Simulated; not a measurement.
# BP (F-43m): B_i (6-fold void), q = +1

One charge state (+1) of a self-interstitial in BP (F-43m), run in a cell of 54 host atoms with 1 B put in.

Method: plane-wave PAW DFT, r2SCAN; relaxation and single points of a defect supercell at fixed charge in a uniform background.

## Step 1: The structure

The cell holds 55 atoms: 28 B and 27 P. Its edges and angles: a = 9.623 Å, b = 9.623 Å, c = 9.623 Å, α = 60.0°, β = 60.0°, γ = 60.0°. It derives from BP (space group F-43m). Nearest the centre at fractional (0.792, 0.125, 0.292): B55 at 0.00 Å, P38 at 1.88 Å, B3 at 1.88 Å, B45 at 1.88 Å, P50 at 1.88 Å, P20 at 1.88 Å, B39 at 1.88 Å, P52 at 2.95 Å. The cell carries charge +1.

As a file:

```xyz
55
Lattice="0.0000 6.8046 6.8046 6.8046 0.0000 6.8046 6.8046 6.8046 0.0000" Properties=species:S:1:pos:R:3 pbc="T T T"
B     0.0000    0.0000    0.0000
P     3.4023    3.4023    3.4023
B     2.2682    2.2682    0.0000
P     5.6705    5.6705    3.4023
B     4.5364    4.5364    0.0000
P     7.9386    7.9386    3.4023
B     2.2682    0.0000    2.2682
P     5.6705    3.4023    5.6705
B     4.5364    2.2682    2.2682
P     7.9386    5.6705    5.6705
B     6.8046    4.5364    2.2682
P    10.2068    7.9386    5.6705
B     4.5364    0.0000    4.5364
P     7.9386    3.4023    7.9386
B     6.8046    2.2682    4.5364
P    10.2068    5.6705    7.9386
B     9.0727    4.5364    4.5364
P    12.4750    7.9386    7.9386
B     0.0000    2.2682    2.2682
P     3.4023    5.6705    5.6705
B     2.2682    4.5364    2.2682
P     5.6705    7.9386    5.6705
B     4.5364    6.8046    2.2682
P     7.9386   10.2068    5.6705
B     2.2682    2.2682    4.5364
P     5.6705    5.6705    7.9386
B     4.5364    4.5364    4.5364
P     7.9386    7.9386    7.9386
B     6.8046    6.8046    4.5364
P    10.2068   10.2068    7.9386
B     4.5364    2.2682    6.8046
P     7.9386    5.6705   10.2068
B     6.8046    4.5364    6.8046
P    10.2068    7.9386   10.2068
B     9.0727    6.8046    6.8046
P    12.4750   10.2068   10.2068
B     0.0000    4.5364    4.5364
P     3.4023    7.9386    7.9386
B     2.2682    6.8046    4.5364
P     5.6705   10.2068    7.9386
B     4.5364    9.0727    4.5364
P     7.9386   12.4750    7.9386
B     2.2682    4.5364    6.8046
P     5.6705    7.9386   10.2068
B     4.5364    6.8046    6.8046
P     7.9386   10.2068   10.2068
B     6.8046    9.0727    6.8046
P    10.2068   12.4750   10.2068
B     4.5364    4.5364    9.0727
P     7.9386    7.9386   12.4750
B     6.8046    6.8046    9.0727
P    10.2068   10.2068   12.4750
B     9.0727    9.0727    9.0727
P    12.4750   12.4750   12.4750
B     2.8352    7.3716    6.2375
```

The host's dielectric constants go in as inputs: 9.31 for the electrons alone, 9.42 with the ions, computed on the host (DFPT, PBEsol, on the r2SCAN cell), and a cell off the functional's own equilibrium shifts the ionic part.

The cell's shortest repeat is 9.6 Å.

The run is spin-polarised, with the moment locked to 2 μB.

## Step 2: Relaxation, r2SCAN

Random displacements of about 0.05 Å break the site symmetry at the start, so that the relaxation can reach a distorted minimum if there is one. Forces are taken on a 2×2×2 shifted mesh. The cell holds 1 electron fewer than the neutral one, with a uniform background that keeps it neutral on the whole. The moment is locked at 2 μB to get this spin state; other moments, where tried, are runs of their own.

The input, qp1_M2.relax/input.yaml:

```yaml
crystal:
  lattice:
    - [0.0, 2.26818541, 2.26818541]
    - [2.26818541, 0.0, 2.26818541]
    - [2.26818541, 2.26818541, 0.0]
  atoms:
    - { symbol: B, position: [0.0, 0.0, 0.0] }
    - { symbol: P, position: [0.75, 0.75, 0.75] }
  supercell: [3, 3, 3]
  defects:
    - { interstitial: { symbol: B, position: [0.791667, 0.125, 0.291667] } }
total_charge: 1
basis:
  ecutwfc: 500
  xc_grid: 2
hamiltonian:
  xc: r2scan
  pseudopotentials: { kind: paw, paw: { folder: soft_1 } }
kpoints:
  mp_grid: { grid: [2, 2, 2], shift: [0.5, 0.5, 0.5] }
magnetization:
  spin_polarized: true
  initial_magnetization: 2
  spin_locking: { lock_magnetization: hard }
scf:
  occupations: { method: fixed }
  max_iter: 80
output:
  forces: true
  charged_corrections: { epsilon: 9.31, static_epsilon: 9.42 }
relax:
  f_tol: 0.02
  max_steps: 80
  random_displacement: { amplitude: 0.05, seed: 1400 }
checkpoint:
  write: "../qp1_M2.relax.run"
  compress: false
  write_wavefunctions: true
  write_every: 100000
```

Run with:

```sh
dft run input.yaml --threads 4 --pin off --max-ram 7536MiB --backend cpu --events-out ev --progress --plain --runs-dir out
```

Numbers of over 12 decimals in the logs are rounded to 6 here.

The program printed:

```text
[... repeated set-up lines and file paths are left out, and long positions are rounded to six places ...]
Warning: This run holds its total moment fixed (magnetization.spin_locking.lock_magnetization: hard) and mixes its density by anderson or broyden (scf.mixing.algorithm, typed or taken by auto). [...]
Engine: dft, x86_64-unknown-linux-gnu
Pseudopotentials: kind: paw
Pseudopotential: B, paw, valence charge 3, recommended cutoff 500 eV (meta_gga), soft_1/B.paw
Pseudopotential: P, paw, valence charge 5, recommended cutoff 500 eV (meta_gga), soft_1/P.paw
Functional definition: r2SCAN
  parameter k0 = 0.174
  parameter k1 = 0.065
  parameter a1 = 4.9479
  exchange = r2scan_x(k0 = k0, k1 = k1, a1 = a1)
  correlation = r2scan_c
Crystal: 55 atoms, lattice volume = 630.129 Å³
Basis set: ecut = 500 eV, 16049 PW (Γ), exchange–correlation on 144×144×144 points (8 copies of the dense FFT grid, shifted against one another)
Bands: 165, of which v1, the nominal top of the filled ones, is band 109 counted from 1 (108 counted from 0)
Symmetry: 1 space group operations
k-points: 4 of 8 (time reversal used)
Non-local potential: B, projectors of the file, l = 0: 2, l = 1: 2, l = 2: 1
Non-local potential: P, projectors of the file, l = 0: 2, l = 1: 2, l = 2: 1
PAW form: soft (Blöchl's): semilocal exchange-correlation on the pseudo side does not see the compensation charge
PAW frozen core: B, regenerated for the run's functional (the file was generated under x = pbe(κ = 0.804, μ = 0.219515), c = pbe(β = 0.066725))
PAW frozen core: P, regenerated for the run's functional (the file was generated under x = pbe(κ = 0.804, μ = 0.219515), c = pbe(β = 0.066725))
PAW one-centre angular grid: B, 302 points (default); XC on 223 of its mesh's 2233 points in the sphere
PAW one-centre angular grid: P, 302 points (default); XC on 160 Gauss nodes
Initial density: superposition of atomic densities (chi_scale 0.1, normalization cell)
Starting moments: Σ|m| = 2 μB on 55 of 55 sites
Initial wavefunctions: pseudopotential atomic-orbital guess
Functional: x = r2scan, c = r2scan; τ floored in thin density (d = 2e-4 eV/Å³)
SCF iter   1: F=—  HF=-24917.992391 eV  |F-HF|=—  |Δ(HF+E_count)|=         —  Δρ=4.27e-2 (↑4.27e-2 ↓4.26e-2)  dr2=4.93e1  dr2_τ=1.45e0  dr2_m=1.39e-1  M=2.000 μB ∫|m|=2.001 μB  β_m=1.20  ethr=3.10e-3  ⟨swp⟩=5.8  Hψ=4708  notcnv=0  defer=420
preconditioner: auto → Resta (q_TF=auto, 2.286 Å⁻¹)  ε∞=4.5  [insulator: Δε(μ)=0.239 eV  Ē_g=11.717 eV  n_scr=136 (ndim 8)  ℏωp=21.8 eV  f_vac=0.000  ε∞_Penn≈4.5]
spin=Collinear: Resta preconditioning applied to the charge; magnetization (m = ρ↑ − ρ↓) channel mixes plain (no charge-response kernel on spin).
SCF iter   2: F=—  HF=-24911.838081 eV  |F-HF|=—  |Δ(HF+E_count)|=    6.15e0  Δρ=2.95e-2 (↑2.94e-2 ↓2.95e-2)  dr2=2.24e1  dr2_τ=4.85e-2  dr2_m=1.15e-2  M=2.000 μB ∫|m|=2.061 μB  β_m=1.20  ethr=3.10e-3  ⟨swp⟩=2.6  Hψ=2291  notcnv=0  defer=428  κ⁻¹=1.0e0(r=1)
SCF iter   3: F=—  HF=-24908.423429 eV  |F-HF|=—  |Δ(HF+E_count)|=    3.41e0  Δρ=1.07e-2 (↑1.07e-2 ↓1.07e-2)  dr2=2.62e0  dr2_τ=1.12e-2  dr2_m=1.55e-2  M=2.000 μB ∫|m|=2.180 μB  β_m=1.20  ethr=3.10e-3  ⟨swp⟩=3.1  Hψ=1844  notcnv=0  defer=432  κ⁻¹=6.7e-2(r=2)
SCF iter   4: F=—  HF=-24908.390546 eV  |F-HF|=—  |Δ(HF+E_count)|=   3.29e-2  Δρ=5.10e-3 (↑5.06e-3 ↓5.10e-3)  dr2=6.80e-1  dr2_τ=2.00e-3  dr2_m=4.39e-4  M=2.000 μB ∫|m|=2.124 μB  β_m=1.20  ethr=1.20e-3  ⟨swp⟩=3.1  Hψ=2040  notcnv=0  defer=432  κ⁻¹=8.2e-3(r=3)
SCF iter   5: F=—  HF=-24908.348188 eV  |F-HF|=—  |Δ(HF+E_count)|=   4.24e-2  Δρ=1.25e-3 (↑1.23e-3 ↓1.25e-3)  dr2=2.85e-2  dr2_τ=5.52e-4  dr2_m=2.20e-3  M=2.000 μB ∫|m|=2.083 μB  β_m=1.20  ethr=3.12e-4  ⟨swp⟩=3.0  Hψ=1874  notcnv=0  defer=432  κ⁻¹=1.1e-3(r=4)
SCF iter   6: F=—  HF=-24908.363831 eV  |F-HF|=—  |Δ(HF+E_count)|=   1.56e-2  Δρ=7.41e-4 (↑7.41e-4 ↓7.25e-4)  dr2=6.95e-3  dr2_τ=2.07e-4  dr2_m=3.50e-5  M=2.000 μB ∫|m|=2.100 μB  β_m=1.20  ethr=1.31e-5  ⟨swp⟩=3.5  Hψ=1905  notcnv=0  defer=432  κ⁻¹=1.0e-4(r=5)
SCF iter   7: F=—  HF=-24908.366397 eV  |F-HF|=—  |Δ(HF+E_count)|=   2.57e-3  Δρ=3.70e-4 (↑3.53e-4 ↓3.70e-4)  dr2=1.61e-3  dr2_τ=5.17e-5  dr2_m=3.68e-5  M=2.000 μB ∫|m|=2.104 μB  β_m=1.20  ethr=3.19e-6  ⟨swp⟩=2.5  Hψ=2187  notcnv=0  defer=432  κ⁻¹=4.3e-5(r=6)
SCF iter   8: F=—  HF=-24908.367606 eV  |F-HF|=—  |Δ(HF+E_count)|=   1.21e-3  Δρ=1.10e-4 (↑1.10e-4 ↓1.08e-4)  dr2=2.06e-4  dr2_τ=2.27e-6  dr2_m=6.09e-6  M=2.000 μB ∫|m|=2.102 μB  β_m=1.20  ethr=7.39e-7  ⟨swp⟩=2.5  Hψ=1865  notcnv=0  defer=432  κ⁻¹=4.9e-6(r=7)
SCF iter   9: F=—  HF=-24908.367698 eV  |F-HF|=—  |Δ(HF+E_count)|=   9.21e-5  Δρ=4.21e-5 (↑3.93e-5 ↓4.21e-5)  dr2=2.76e-5  dr2_τ=2.37e-7  dr2_m=7.55e-7  M=2.000 μB ∫|m|=2.100 μB  β_m=1.20  ethr=9.44e-8  ⟨swp⟩=2.5  Hψ=1799  notcnv=0  defer=432  κ⁻¹=1.5e-6(r=8)
SCF iter  10: F=—  HF=-24908.367712 eV  |F-HF|=—  |Δ(HF+E_count)|=   1.39e-5  Δρ=1.20e-5 (↑1.19e-5 ↓1.20e-5)  dr2=2.67e-6  dr2_τ=1.29e-7  dr2_m=1.01e-7  M=2.000 μB ∫|m|=2.100 μB  β_m=1.20  ethr=4.59e-9  ⟨swp⟩=4.8  Hψ=3726  notcnv=0  κ⁻¹=2.3e-7(r=8)
SCF iter  11: F=-24908.367710 eV  HF=-24908.367711 eV  |F-HF|=9.92e-7  |Δ(HF+E_count)|=   1.46e-6  Δρ=6.30e-6 (↑6.29e-6 ↓6.30e-6)  dr2=6.78e-7  dr2_τ=5.89e-8  dr2_m=6.40e-9  M=2.000 μB ∫|m|=2.100 μB  ethr=1.23e-9  ⟨swp⟩=3.5  Hψ=3108  notcnv=0
SCF 1 converged in 11 iterations: F = -24908.367710 eV  dr2 = 6.78e-7
  greatest PAW one-centre occupation: 0.774 electrons in one spin orbital (limit 2), on the P atom at site 37 (counted from 0), in its partial waves of l = 0
relax step   1: F+E_penalty+E_count = -24908.36770958 eV  Δ(F+E_penalty+E_count) = +0.000e0 eV  max|allowed force component| = 3.066e0 eV/Å  Δτ_max = 0.0000 Å  (11 SCF iters, dr2 threshold 1.00e-5 eV, accepted)
[... the SCF cycles and remarks between the steps are left out from here to the last step ...]
relax step   2: F+E_penalty+E_count = -24910.13565173 eV  Δ(F+E_penalty+E_count) = -1.768e0 eV  max|allowed force component| = 1.389e0 eV/Å  Δτ_max = 0.0858 Å  (6 SCF iters, dr2 threshold 1.00e-4 eV, accepted)
relax step   3: F+E_penalty+E_count = -24910.55207778 eV  Δ(F+E_penalty+E_count) = -4.164e-1 eV  max|allowed force component| = 4.334e-1 eV/Å  Δτ_max = 0.2000 Å  (7 SCF iters, dr2 threshold 1.00e-4 eV, accepted)
relax step   4: F+E_penalty+E_count = -24910.60350102 eV  Δ(F+E_penalty+E_count) = -5.142e-2 eV  max|allowed force component| = 6.386e-2 eV/Å  Δτ_max = 0.1152 Å  (7 SCF iters, dr2 threshold 1.83e-5 eV, accepted)
SCF iter   1: F=—  HF=-24910.604730 eV  |F-HF|=—  |Δ(HF+E_count)|=         —  Δρ=2.51e-4 (↑2.51e-4 ↓2.05e-4)  dr2=9.06e-4  dr2_τ=1.38e-4  dr2_m=1.23e-4  M=2.000 μB ∫|m|=2.103 μB  β_m=1.20  ethr=2.62e-6  ⟨swp⟩=5.5  Hψ=2703  notcnv=0  defer=432
SCF iter   2: F=—  HF=-24910.605371 eV  |F-HF|=—  |Δ(HF+E_count)|=   6.41e-4  Δρ=1.32e-4 (↑1.31e-4 ↓1.32e-4)  dr2=4.36e-4  dr2_τ=1.25e-6  dr2_m=1.39e-6  M=2.000 μB ∫|m|=2.103 μB  β_m=1.20  ethr=4.16e-7  ⟨swp⟩=2.6  Hψ=2276  notcnv=0  defer=432  κ⁻¹=1.0e0(r=1)
SCF iter   3: F=—  HF=-24910.605306 eV  |F-HF|=—  |Δ(HF+E_count)|=   6.45e-5  Δρ=7.66e-5 (↑7.66e-5 ↓7.51e-5)  dr2=1.21e-4  dr2_τ=3.44e-7  dr2_m=6.14e-7  M=2.000 μB ∫|m|=2.103 μB  β_m=1.20  ethr=2.00e-7  ⟨swp⟩=2.8  Hψ=1786  notcnv=0  defer=432  κ⁻¹=2.1e-1(r=2)
SCF iter   4: F=—  HF=-24910.605297 eV  |F-HF|=—  |Δ(HF+E_count)|=   9.30e-6  Δρ=2.56e-5 (↑2.45e-5 ↓2.56e-5)  dr2=1.23e-5  dr2_τ=4.87e-8  dr2_m=1.72e-7  M=2.000 μB ∫|m|=2.103 μB  β_m=1.20  ethr=5.53e-8  ⟨swp⟩=2.5  Hψ=1724  notcnv=0  defer=432  κ⁻¹=1.4e-2(r=3)
SCF iter   5: F=—  HF=-24910.605090 eV  |F-HF|=—  |Δ(HF+E_count)|=   2.07e-4  Δρ=1.25e-5 (↑1.25e-5 ↓1.21e-5)  dr2=2.83e-6  dr2_τ=8.28e-9  dr2_m=4.08e-8  M=2.000 μB ∫|m|=2.103 μB  β_m=1.20  ethr=5.63e-9  ⟨swp⟩=2.6  Hψ=1760  notcnv=0  defer=432  κ⁻¹=4.8e-3(r=4)
SCF iter   6: F=—  HF=-24910.605091 eV  |F-HF|=—  |Δ(HF+E_count)|=   6.56e-7  Δρ=5.27e-6 (↑4.57e-6 ↓5.27e-6)  dr2=4.33e-7  dr2_τ=1.29e-9  dr2_m=9.77e-9  M=2.000 μB ∫|m|=2.103 μB  β_m=1.20  ethr=1.30e-9  ⟨swp⟩=2.1  Hψ=1669  notcnv=0  defer=432  κ⁻¹=4.7e-4(r=5)
SCF iter   7: F=—  HF=-24910.605091 eV  |F-HF|=—  |Δ(HF+E_count)|=   1.98e-7  Δρ=2.14e-6 (↑2.14e-6 ↓2.02e-6)  dr2=8.61e-8  dr2_τ=3.90e-10  dr2_m=1.50e-9  M=2.000 μB ∫|m|=2.103 μB  β_m=1.20  ethr=4.59e-11  ⟨swp⟩=4.9  Hψ=3959  notcnv=0  κ⁻¹=9.2e-5(r=6)
SCF iter   8: F=-24910.605091 eV  HF=-24910.605091 eV  |F-HF|=5.13e-9  |Δ(HF+E_count)|=   3.19e-8  Δρ=7.86e-7 (↑7.86e-7 ↓7.05e-7)  dr2=1.08e-8  dr2_τ=7.96e-11  dr2_m=3.40e-10  M=2.000 μB ∫|m|=2.103 μB  ethr=3.95e-11  ⟨swp⟩=3.8  Hψ=3118  notcnv=0
SCF 5 converged in 8 iterations: F = -24910.605091 eV  dr2 = 1.08e-8
relax step   5: F+E_penalty+E_count = -24910.60509093 eV  Δ(F+E_penalty+E_count) = -1.590e-3 eV  max|allowed force component| = 8.306e-3 eV/Å  Δτ_max = 0.0134 Å  (8 SCF iters, accepted)
NSCF: frozen V_eff on 4 k-points
the band table was solved once a step of the walk had ended and its energy, with any forces and stress, was formed, with the checks that follow a solve (8045 applications of the Hamiltonian). They found nothing against the state; [...]
iter 1 solved again at ethr=4.95e-12 eV; its pass at ethr=3.10e-3 eV (dr2=1.08e-8 eV) is discarded
SCF iter   1: F=—  HF=-24910.605091 eV  |F-HF|=—  |Δ(HF+E_count)|=         —  Δρ=7.85e-7 (↑7.85e-7 ↓7.05e-7)  dr2=1.08e-8  dr2_τ=7.96e-11  dr2_m=3.40e-10  M=2.000 μB ∫|m|=2.103 μB  β_m=1.20  ethr=4.95e-12  ⟨swp⟩=1.0  Hψ=3672  notcnv=0
SCF iter   2: F=-24910.605091 eV  HF=-24910.605091 eV  |F-HF|=2.91e-9  |Δ(HF+E_count)|=   3.78e-9  Δρ=5.53e-7 (↑5.53e-7 ↓5.36e-7)  dr2=6.11e-9  dr2_τ=3.09e-11  dr2_m=2.12e-11  M=2.000 μB ∫|m|=2.103 μB  ethr=4.95e-12  ⟨swp⟩=2.9  Hψ=2342  notcnv=0
SCF 6 converged in 2 iterations: F = -24910.605091 eV  dr2 = 6.11e-9
NSCF: frozen V_eff on 4 k-points
the band table was solved once a step of the walk had ended and its energy, with any forces and stress, was formed, with the checks that follow a solve (4879 applications of the Hamiltonian). They found nothing against the state; [...]
SCF converged after 2 iterations
Stability not checked: this state was not tested for a lower state beside it, because the mixer in use, unlike msr1, does not test its closes by its own steps (another_mixer; see scf.mixing.algorithm and scf.lower_state_search)
Magnetization: 2.0000 μB (110.0000 up, 108.0000 down)
Absolute magnetization: 2.1057 μB (∫|ρ↑−ρ↓|, with the PAW one-centre terms)
Spin contamination: 0.0118 ħ² per cell (⟨S²⟩ above its minimum at these occupations)
Per-site moments (μB) at R_I (Å): [(0.011857, 0.800955), (0.0030876, 0.805770), (0.0093752, 0.763668), [... 52 left out ...]
Free energy (F): -24910.605091 eV
Harris-Foulkes:  -24910.605091 eV  (|F-HF|=2.91e-9)
Internal energy: -24910.605091 eV  (E = F + TS)
E sigma→0 (E₀):  -24910.605091 eV
Fermi energy:    10.350252 (↑ 10.499440, ↓ 9.108713) eV
--- Per-component energies (eV) ---
  E_band       = 537.808310
  E_kinetic    = 3300.664791
  E_local      = -1645.951834  (includes V_loc(G=0)·N_el)
  E_nonlocal   = 1055.150714
  E_hartree    = 472.770573
  E_xc         = -2765.251069
  E_vxc        = -2974.641026  (∫ρ·V_xc dr)
  E_paw        = -17510.702105  (= ΣΔE_a)
  E_vpaw       = -278.009367  (= ΣTr[D̂ρ^β])
  E_aug_tail   = 0.000008  (compensation charges beyond the density's cutoff)
  E_vtau       = 135.053825  (kinetic-family band-sum trace: ∫τ·v_τ [+ j·A + Jᵃ·Aᵃ] dr)
  E_ewald      = -7814.317046
  E_core_change = -2.969123  (= ΣΔE_core)
  E_smearing   = -0.000000  (= −TS)
  E_closure    = 0.000000  (closes the sum)
  E_deformation_potential = 16.462148  (in the stress; not in F)
  Σ components = -24910.605091   (vs F -24910.605091, Δ=0.00e0)
--- Forces (eV/Å), atoms counted from 1 ---
  atom   1  B      0.00199750     0.00380776    -0.00082410
  atom   2  P     -0.00173815     0.00002662     0.00120415
  atom   3  B      0.00330466    -0.00066398     0.00000406
  [... 16 atoms left out ...]
  atom  20  P     -0.00492280    -0.00462468    -0.00084147
  [... 1 atom left out ...]
  atom  22  P      0.00183984     0.00089108     0.00000805
  [... 15 atoms left out ...]
  atom  38  P     -0.00070921     0.00038227     0.00826797
  atom  39  B      0.00824991     0.00692274     0.00380576
  [... 1 atom left out ...]
  atom  41  B     -0.00076121    -0.00078055    -0.00381392
  [... 3 atoms left out ...]
  atom  45  B     -0.00040071     0.00005399    -0.00106504
  [... 4 atoms left out ...]
  atom  50  P     -0.00219732    -0.00535616     0.00033430
  [... 1 atom left out ...]
  atom  52  P     -0.00055556     0.00161910    -0.00001338
  [... 2 atoms left out ...]
  atom  55  B     -0.00760644    -0.00612864    -0.00743311
  max |Σ_I F_I| component: 2.18e-3 eV/Å
--- Charged-cell corrections in eV (Makov–Payne, q = +1.000 e, ε = 9.420) ---
  F (periodic)     = -24910.605091  (uncorrected; the corrections below are reported, never added to it)
  E_corr1          = +0.257494  (monopole, q²α_M/2εL)
  F Makov-Payne    = -24910.347597  (F + E_corr1; no measured alignment; for a localised charge, not one spread in a band: unchecked)
  no potential alignment in this run, which stands beside a crystal: run the host's input off dft write-host-input, and read the two finished runs by dft place-levels (neither reads a slab, a wire or a sheet, whose cell leaves a vacuum)
--- Band table (eV; the first three rows and the last of 8) ---
  k-point 0 ↑: bands = ["-7.2528", "-6.2104", "-5.5940", "-5.3329", [... 157 left out ...] "15.7226", "16.2352", "16.4721", "16.5313"]
  k-point 1 ↑: bands = ["-7.1180", "-6.2475", "-5.9654", "-5.5771", [... 157 left out ...] "15.7473", "15.8666", "15.8815", "15.9471"]
  [... further k-points left out ...]
--- Relaxed structure (5 steps of the walk, 5 accepted, 0 SCFs on fresh bases) ---
  F+E_penalty+E_count = -24910.60509093 eV   max|allowed force component| = 8.306e-3 eV/Å
  atoms:
    - { symbol: B, position: [0.001968, -0.000168, -0.003634] }
    - { symbol: P, position: [0.250055, 0.250428, 0.249537] }
    - { symbol: B, position: [-0.003292, -0.000231, 0.337861] }
    [... 16 atoms left out ...]
    - { symbol: P, position: [0.575065, 0.257664, 0.243303] }
    [... 1 atom left out ...]
    - { symbol: P, position: [0.581551, 0.249528, 0.587592] }
    [... 15 atoms left out ...]
    - { symbol: P, position: [0.924179, 0.258232, 0.242885] }
    - { symbol: B, position: [0.665830, -0.000147, 0.337733] }
    [... 1 atom left out ...]
    - { symbol: B, position: [0.665528, -0.000407, 0.669515] }
    [... 3 atoms left out ...]
    - { symbol: B, position: [0.665731, 0.330779, 0.337885] }
    [... 4 atoms left out ...]
    - { symbol: P, position: [0.923606, 0.909093, 0.243328] }
    [... 1 atom left out ...]
    - { symbol: P, position: [0.915461, 0.915621, 0.587578] }
    [... 2 atoms left out ...]
    - { symbol: B, position: [0.786590, 0.120733, 0.307384] }
```

Run time: 5.9 min. Hardware: 4 threads of Intel Xeon Platinum 8259CL at 2.50GHz (Skylake/Cascade Lake), shared host; peak memory 3.6 GiB.

Step by step:

```csv
step,energy less that of the first step (eV),largest force component (eV/Å)
1,0.0000,3.0662
2,-1.7679,1.3891
3,-2.1844,0.4334
4,-2.2358,0.0639
5,-2.2374,0.0083
```

The atoms that moved most (Å, from the sites as typed, ahead of the random displacement, the mean shift of all atoms taken out):

```csv
atom,dx,dy,dz,length
B55,0.072,0.071,-0.064,0.119
P38,0.001,0.002,0.107,0.107
P50,-0.103,0.001,-0.004,0.103
P20,0.000,-0.103,-0.004,0.103
B9,0.034,0.034,0.026,0.055
B15,-0.024,0.033,-0.033,0.052
B27,0.032,-0.024,-0.033,0.052
B7,-0.012,-0.013,0.035,0.039
```

The largest force component ends at 0.0083 eV/Å, within the tolerance of 0.02 eV/Å. The energy fell by 2.24 eV, counted from the randomly displaced start.

Neighbours of B55 at the end:

```csv
atom,distance (Å)
B45,1.851
B3,1.851
B39,1.861
P38,1.999
P20,2.005
P50,2.006
B41,2.845
P22,2.877
P52,2.877
P34,2.883
```

[end of part 1 of 2]

[Logs are printed without paths, hosts, clocks, repeated set-up lines and the standing remarks that a program may print on its own settings, such as how far it seeks lower states.]

[Hosts, paths, dates, database ids (printed as entryN), source tags and the programs' standing remarks are cut or masked in the printed files.]

[A defect's name tells the site on which it was built; relaxed atoms can leave that site.]

[For some hosts the program warned that the k-mesh of the response run may be too coarse for force constants and the static dielectric constant; such warnings are not shown here.]
